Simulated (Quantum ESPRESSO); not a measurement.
# Optical response of CaF2 (Fluorite)

Wanted: where CaF2 (Fluorite) starts to absorb, how strongly, and its refractive index.

Method: DFT, PBE, plane waves with norm-conserving potentials (PseudoDojo), scalar-relativistic, independent-particle optical response without local fields and without the non-local commutator, in Quantum ESPRESSO 7.5.

This account leaves out most program logs.

## (1) Starting point

Symmetry: Fm-3m, No. 225, cubic system. Conventional cell: a = 5.462 Å, b = 5.462 Å, c = 5.462 Å, α = 90.00°, β = 90.00°, γ = 90.00°. Ca has 8 F at 2.37 Å nearest. Nearest to F lie 4 Ca at 2.37 Å. Farther neighbours and most contacts between anions are not listed.

## (2) Ground state

The self-consistent density comes first; it also tells whether there is a gap, which decides the occupations and the need for a Drude term.

This step: DFT, PBE, plane waves with norm-conserving potentials (PseudoDojo), scalar-relativistic, ground state (Quantum ESPRESSO 7.5).

The input, scf.in:

```
&control
  calculation = 'scf'
  prefix = 'x'
  outdir = './tmp'
  pseudo_dir = './'
  verbosity = 'high'
/
&system
  ibrav = 0
  nat = 3
  ntyp = 2
  ecutwfc = 90
  occupations = 'smearing'
  smearing = 'fd'
  degauss = 0.003675
  nbnd = 16
/
&electrons
  conv_thr = 1e-09
  electron_maxstep = 100
/
ATOMIC_SPECIES
  Ca 1.0 Ca.upf
  F 1.0 F.upf
CELL_PARAMETERS angstrom
  0.000000000000 2.731000000000 2.731000000000
  2.731000000000 0.000000000000 2.731000000000
  2.731000000000 2.731000000000 0.000000000000
ATOMIC_POSITIONS crystal
  Ca 0.000000000000 0.000000000000 0.000000000000
  F 0.750000000000 0.750000000000 0.750000000000
  F 0.250000000000 0.250000000000 0.250000000000
K_POINTS automatic
  7 7 7 0 0 0
```

Command:

```
$ mpirun -n 4 pw.x -nk 4 -in scf.in
```

The job ended after 6.3 s (4 MPI ranks of Arm Neoverse V2, shared host; peak memory 0.08 GiB).

Numbers from this step:

```
total energy           : -176.6 Ry
gap on the k-mesh      : 7.361 eV
direct gap on the mesh : 7.585 eV
```

There is a gap, 7.36 eV on this mesh (points off the mesh can give less), so no carriers' term is needed.

## (3) Ground state with the final occupations

The ground state once more, with the occupations that the first run showed to fit.

Changes to scf.in since step 2:

```diff
@@ -12,6 +12,3 @@
   ecutwfc = 90
-  occupations = 'smearing'
-  smearing = 'fd'
-  degauss = 0.003675
-  nbnd = 16
+  occupations = 'fixed'
 /
```

Command:

```
$ mpirun -n 4 pw.x -nk 4 -in scf.in
```

The job ended after 6.6 s (4 MPI ranks; peak memory 0.08 GiB; 26 s of CPU time).

## (4) Bands on the whole mesh, 10×10×10

The response needs many more empty bands than the density does.

This step: DFT, PBE, plane waves with norm-conserving potentials (PseudoDojo), scalar-relativistic, bands at fixed density (Quantum ESPRESSO 7.5).

nscf.in, as its differences from scf.in of step 3:

```diff
@@ -1,3 +1,3 @@
 &control
-  calculation = 'scf'
+  calculation = 'nscf'
   prefix = 'x'
@@ -5,3 +5,2 @@
   pseudo_dir = './'
-  verbosity = 'high'
 /
@@ -13,2 +12,5 @@
   occupations = 'fixed'
+  nbnd = 30
+  nosym = .true.
+  noinv = .true.
 /
@@ -17,2 +19,3 @@
   electron_maxstep = 100
+  diago_full_acc = .true.
 /
@@ -30,2 +33,2 @@
 K_POINTS automatic
-  7 7 7 0 0 0
+  10 10 10 0 0 0
```

Command:

```
$ mpirun -n 4 pw.x -nk 4 -in nscf.in
```

Run time: 5.3 min. Hardware: 4 MPI ranks; peak memory 0.06 GiB.

## (5) Dielectric function

With the density converged, the vertical transitions are summed over the zone.

This step: DFT, PBE, plane waves with norm-conserving potentials (PseudoDojo), scalar-relativistic, independent-particle optical response without local fields and without the non-local commutator (Quantum ESPRESSO 7.5).

The input, epsilon.in:

```
&inputpp
  prefix = 'x'
  outdir = './tmp'
  calculation = 'eps'
/
&energy_grid
  smeartype = 'gauss'
  intersmear = 0.3
  wmin = 0.0
  wmax = 22
  nw = 500
/
```

Command:

```
$ mpirun -n 4 epsilon.x -nk 4 -in epsilon.in
```

It took 1.9 s on 4 MPI ranks; peak memory 0.05 GiB.

This step gave:

| Item | Value |
| --- | --- |
| electronic dielectric constant ε∞, mean over x, y and z (by symmetry where fewer were run) | 2.911 |
| main peak of Im epsilon, first axis | 10.51 eV |
| centre of weight of the strongest loss peak in the window | 13.60 eV |

Some rows of epsi_x.dat:

```text
# energy grid [eV]     epsi_x  epsi_y  epsi_z
#
    0.176352705    0.000630109    0.000630109    0.000630109
    1.234468938    0.004528500    0.004528500    0.004528500
    2.292585170    0.009002857    0.009002857    0.009002857
    3.350701403    0.014783148    0.014783148    0.014783148
    4.408817635    0.023250816    0.023250816    0.023250816
    5.466933868    0.037752462    0.037752463    0.037752463
    6.525050100    0.070233187    0.070233188    0.070233188
    7.583166333    0.318884369    0.318884370    0.318884370
    8.641282565    1.321399971    1.321399971    1.321399971
    9.699398798    4.032606692    4.032606692    4.032606690
   10.757515030    6.649149184    6.649149184    6.649149183
   11.815631263    3.854619439    3.854619440    3.854619440
   12.873747495    1.436473221    1.436473222    1.436473222
   13.931863727    0.604600112    0.604600113    0.604600113
   14.989979960    0.791721861    0.791721862    0.791721861
   16.048096192    0.854185559    0.854185560    0.854185559
   17.106212425    0.738919125    0.738919127    0.738919126
   18.164328657    0.639590676    0.639590677    0.639590676
   19.222444890    0.758494173    0.758494174    0.758494173
   20.280561122    0.729082079    0.729082081    0.729082080
   21.338677355    0.803493685    0.803493687    0.803493686
```

Values under the direct gap are tails of Lorentzian lines. Im ε, any direction against photon energy; read off at these points:

photon energy (eV), Im ε, any direction and a bar:
```
      0.0       0.00 
      0.5       0.00 
      1.0       0.00 
      1.5       0.01 
      2.0       0.01 
      2.5       0.01 
      3.0       0.01 
      3.5       0.02 
      4.0       0.02 
      4.5       0.02 
      5.0       0.03 
      5.5       0.04 
      6.0       0.05 
      6.5       0.07 
      7.0       0.11 
      7.5       0.26 #
      8.0       0.82 ####
      8.5       1.42 ######
      9.0       1.58 #######
      9.5       2.59 ############
     10.0       5.44 ########################
     10.5       6.67 ##############################
     11.0       5.53 #########################
     11.5       4.34 ####################
     12.0       3.41 ###############
     12.5       2.45 ###########
     13.0       1.21 #####
     13.5       0.68 ###
     14.0       0.57 ###
     14.5       0.55 ##
     15.0       0.79 ####
     15.5       0.82 ####
     16.0       0.86 ####
     16.5       0.80 ####
     17.0       0.77 ###
     17.5       0.79 ####
     18.0       0.75 ###
     18.5       0.67 ###
     19.0       0.74 ###
     19.5       0.68 ###
     20.0       0.57 ###
     20.5       0.77 ###
     21.0       0.78 ####
     21.5       0.77 ###
     22.0       1.37 ######
```

Table of Re ε, any direction by photon energy:

photon energy (eV), Re ε, any direction and a bar from the least value:
```
      0.0       2.91 ################
      0.5       2.91 ################
      1.0       2.92 ################
      1.5       2.94 ################
      2.0       2.96 ################
      2.5       2.99 ################
      3.0       3.03 ################
      3.5       3.07 #################
      4.0       3.13 #################
      4.5       3.21 #################
      5.0       3.30 #################
      5.5       3.41 ##################
      6.0       3.55 ##################
      6.5       3.75 ###################
      7.0       4.03 ####################
      7.5       4.49 ######################
      8.0       4.64 #######################
      8.5       4.99 ########################
      9.0       5.41 ##########################
      9.5       6.56 ##############################
     10.0       5.51 ##########################
     10.5       3.00 ################
     11.0       0.38 ######
     11.5       0.12 #####
     12.0      -0.37 ###
     12.5      -1.25 
     13.0      -0.65 ##
     13.5      -0.08 ####
     14.0       0.53 #######
     14.5       1.05 #########
     15.0       1.11 #########
     15.5       1.21 #########
     16.0       1.17 #########
     16.5       1.32 ##########
     17.0       1.26 ##########
     17.5       1.43 ##########
     18.0       1.30 ##########
     18.5       1.51 ###########
     19.0       1.67 ###########
     19.5       1.67 ###########
     20.0       1.77 ############
     20.5       1.88 ############
     21.0       2.09 #############
     21.5       2.32 ##############
     22.0       2.78 ###############
```

The loss function −Im 1/ε at q → 0, any direction has structure finer than the step of the table below, so its rows give means over 1 eV, whole bins alone (the curve runs from 0 to 22 eV). Peaks (eV: height): 13.6: 1.68.

Values under the direct gap are tails of Lorentzian lines. Loss function −Im 1/ε at q → 0, any direction against energy loss; means over each step:

energy loss (eV), loss function −Im 1/ε at q → 0, any direction and a bar:
```
        1       0.00 
        2       0.00 
        3       0.00 
        4       0.00 
        5       0.00 
        6       0.00 
        7       0.01 
        8       0.03 #
        9       0.05 ##
       10       0.09 ###
       11       0.18 ######
       12       0.27 #########
       13       0.71 ######################
       14       0.96 ##############################
       15       0.39 ############
       16       0.38 ############
       17       0.33 ##########
       18       0.30 #########
       19       0.23 #######
       20       0.19 ######
       21       0.16 #####
```

The reflectivity at normal incidence, any direction by photon energy; read off at these points:

| photon energy (eV) | reflectivity at normal incidence, any direction (%) |
| --- | --- |
| 0.0 | 6.81 |
| 1.0 | 6.86 |
| 2.0 | 7.02 |
| 3.0 | 7.29 |
| 4.0 | 7.73 |
| 5.0 | 8.39 |
| 6.0 | 9.42 |
| 7.0 | 11.2 |
| 8.0 | 13.8 |
| 9.0 | 17.1 |
| 10.0 | 25.9 |
| 10.8 | 31.7 |
| 11.0 | 31.0 |
| 12.0 | 28.4 |
| 12.5 | 36.8 |
| 13.0 | 32.8 |
| 14.0 | 4.72 |
| 15.0 | 3.01 |
| 16.0 | 3.41 |
| 17.0 | 2.88 |
| 18.0 | 2.75 |
| 19.0 | 3.34 |
| 20.0 | 2.99 |
| 21.0 | 4.74 |
| 22.0 | 8.91 |

Table of refractive index n and extinction k by photon energy:

| photon energy (eV) | n | k |
| --- | --- | --- |
| 0 | 1.71 | 0 |
| 1 | 1.71 | 0.00106 |
| 2 | 1.72 | 0.00223 |
| 3 | 1.74 | 0.00364 |
| 4 | 1.77 | 0.00551 |
| 5 | 1.82 | 0.00832 |
| 6 | 1.89 | 0.0133 |
| 7 | 2.01 | 0.0264 |
| 8 | 2.16 | 0.189 |
| 9 | 2.35 | 0.337 |
| 10 | 2.57 | 1.06 |
| 11 | 1.72 | 1.61 |
| 12 | 1.24 | 1.38 |
| 13 | 0.600 | 1.01 |
| 14 | 0.809 | 0.352 |
| 15 | 1.11 | 0.354 |
| 16 | 1.14 | 0.375 |
| 17 | 1.17 | 0.331 |
| 18 | 1.18 | 0.317 |
| 19 | 1.32 | 0.282 |
| 20 | 1.35 | 0.213 |
| 21 | 1.47 | 0.266 |
| 22 | 1.71 | 0.401 |

At chosen wavelengths:

| wavelength (nm) | n | k | R (%) | 1/α |
| --- | --- | --- | --- | --- |
| 1550 | 1.71 | 0.001 | 6.8 | 146 µm |
| 1064 | 1.71 | 0.001 | 6.9 | 68 µm |
| 800 | 1.71 | 0.002 | 6.9 | 38 µm |
| 633 | 1.72 | 0.002 | 7.0 | 23 µm |
| 365 | 1.75 | 0.004 | 7.4 | 6.7 µm |
| 308 | 1.77 | 0.006 | 7.7 | 4.4 µm |
| 248 | 1.82 | 0.008 | 8.4 | 2.4 µm |

Below the direct gap, k and the depth come from the tails of the Lorentzian lines, not from transitions.

## (6) Outcome

* electronic dielectric constant ε∞, mean over x, y and z (by symmetry where fewer were run) (independent particles): 2.91
* main peak of Im epsilon, first axis: 10.5 eV
* centre of weight of the strongest loss peak in the window, first axis: 13.6 eV

**Reading.** At this level (PBE, independent particles) CaF2 has ε∞ = 2.91 and n = 1.71 at 1550 nm, and Im ε peaks at 10.5 eV. Distinct maxima of Im ε, read by a parabola through the highest points, lie at 10.51 eV (6.7) and 15.78 eV (0.99). Excitons and phonon-assisted transitions are missing, and so are local fields; PBE gaps are as a rule too small, which pulls the onset down and ε∞ up. epsilon.x leaves out the commutator of the non-local potential, so its intensities are off, as a rule too high. The sum runs over mesh points, so small or evenly spaced maxima can still be ripples of the mesh.

[Machine, clock, banner and «Message from routine» lines are left out of the logs.]

[Logs are printed without paths, hosts, clocks, repeated set-up lines and the standing remarks that a program may print on its own settings, such as how far it seeks lower states.]

[Hosts, paths, dates, database ids (printed as entryN), source tags and the programs' standing remarks are cut or masked in the printed files.]
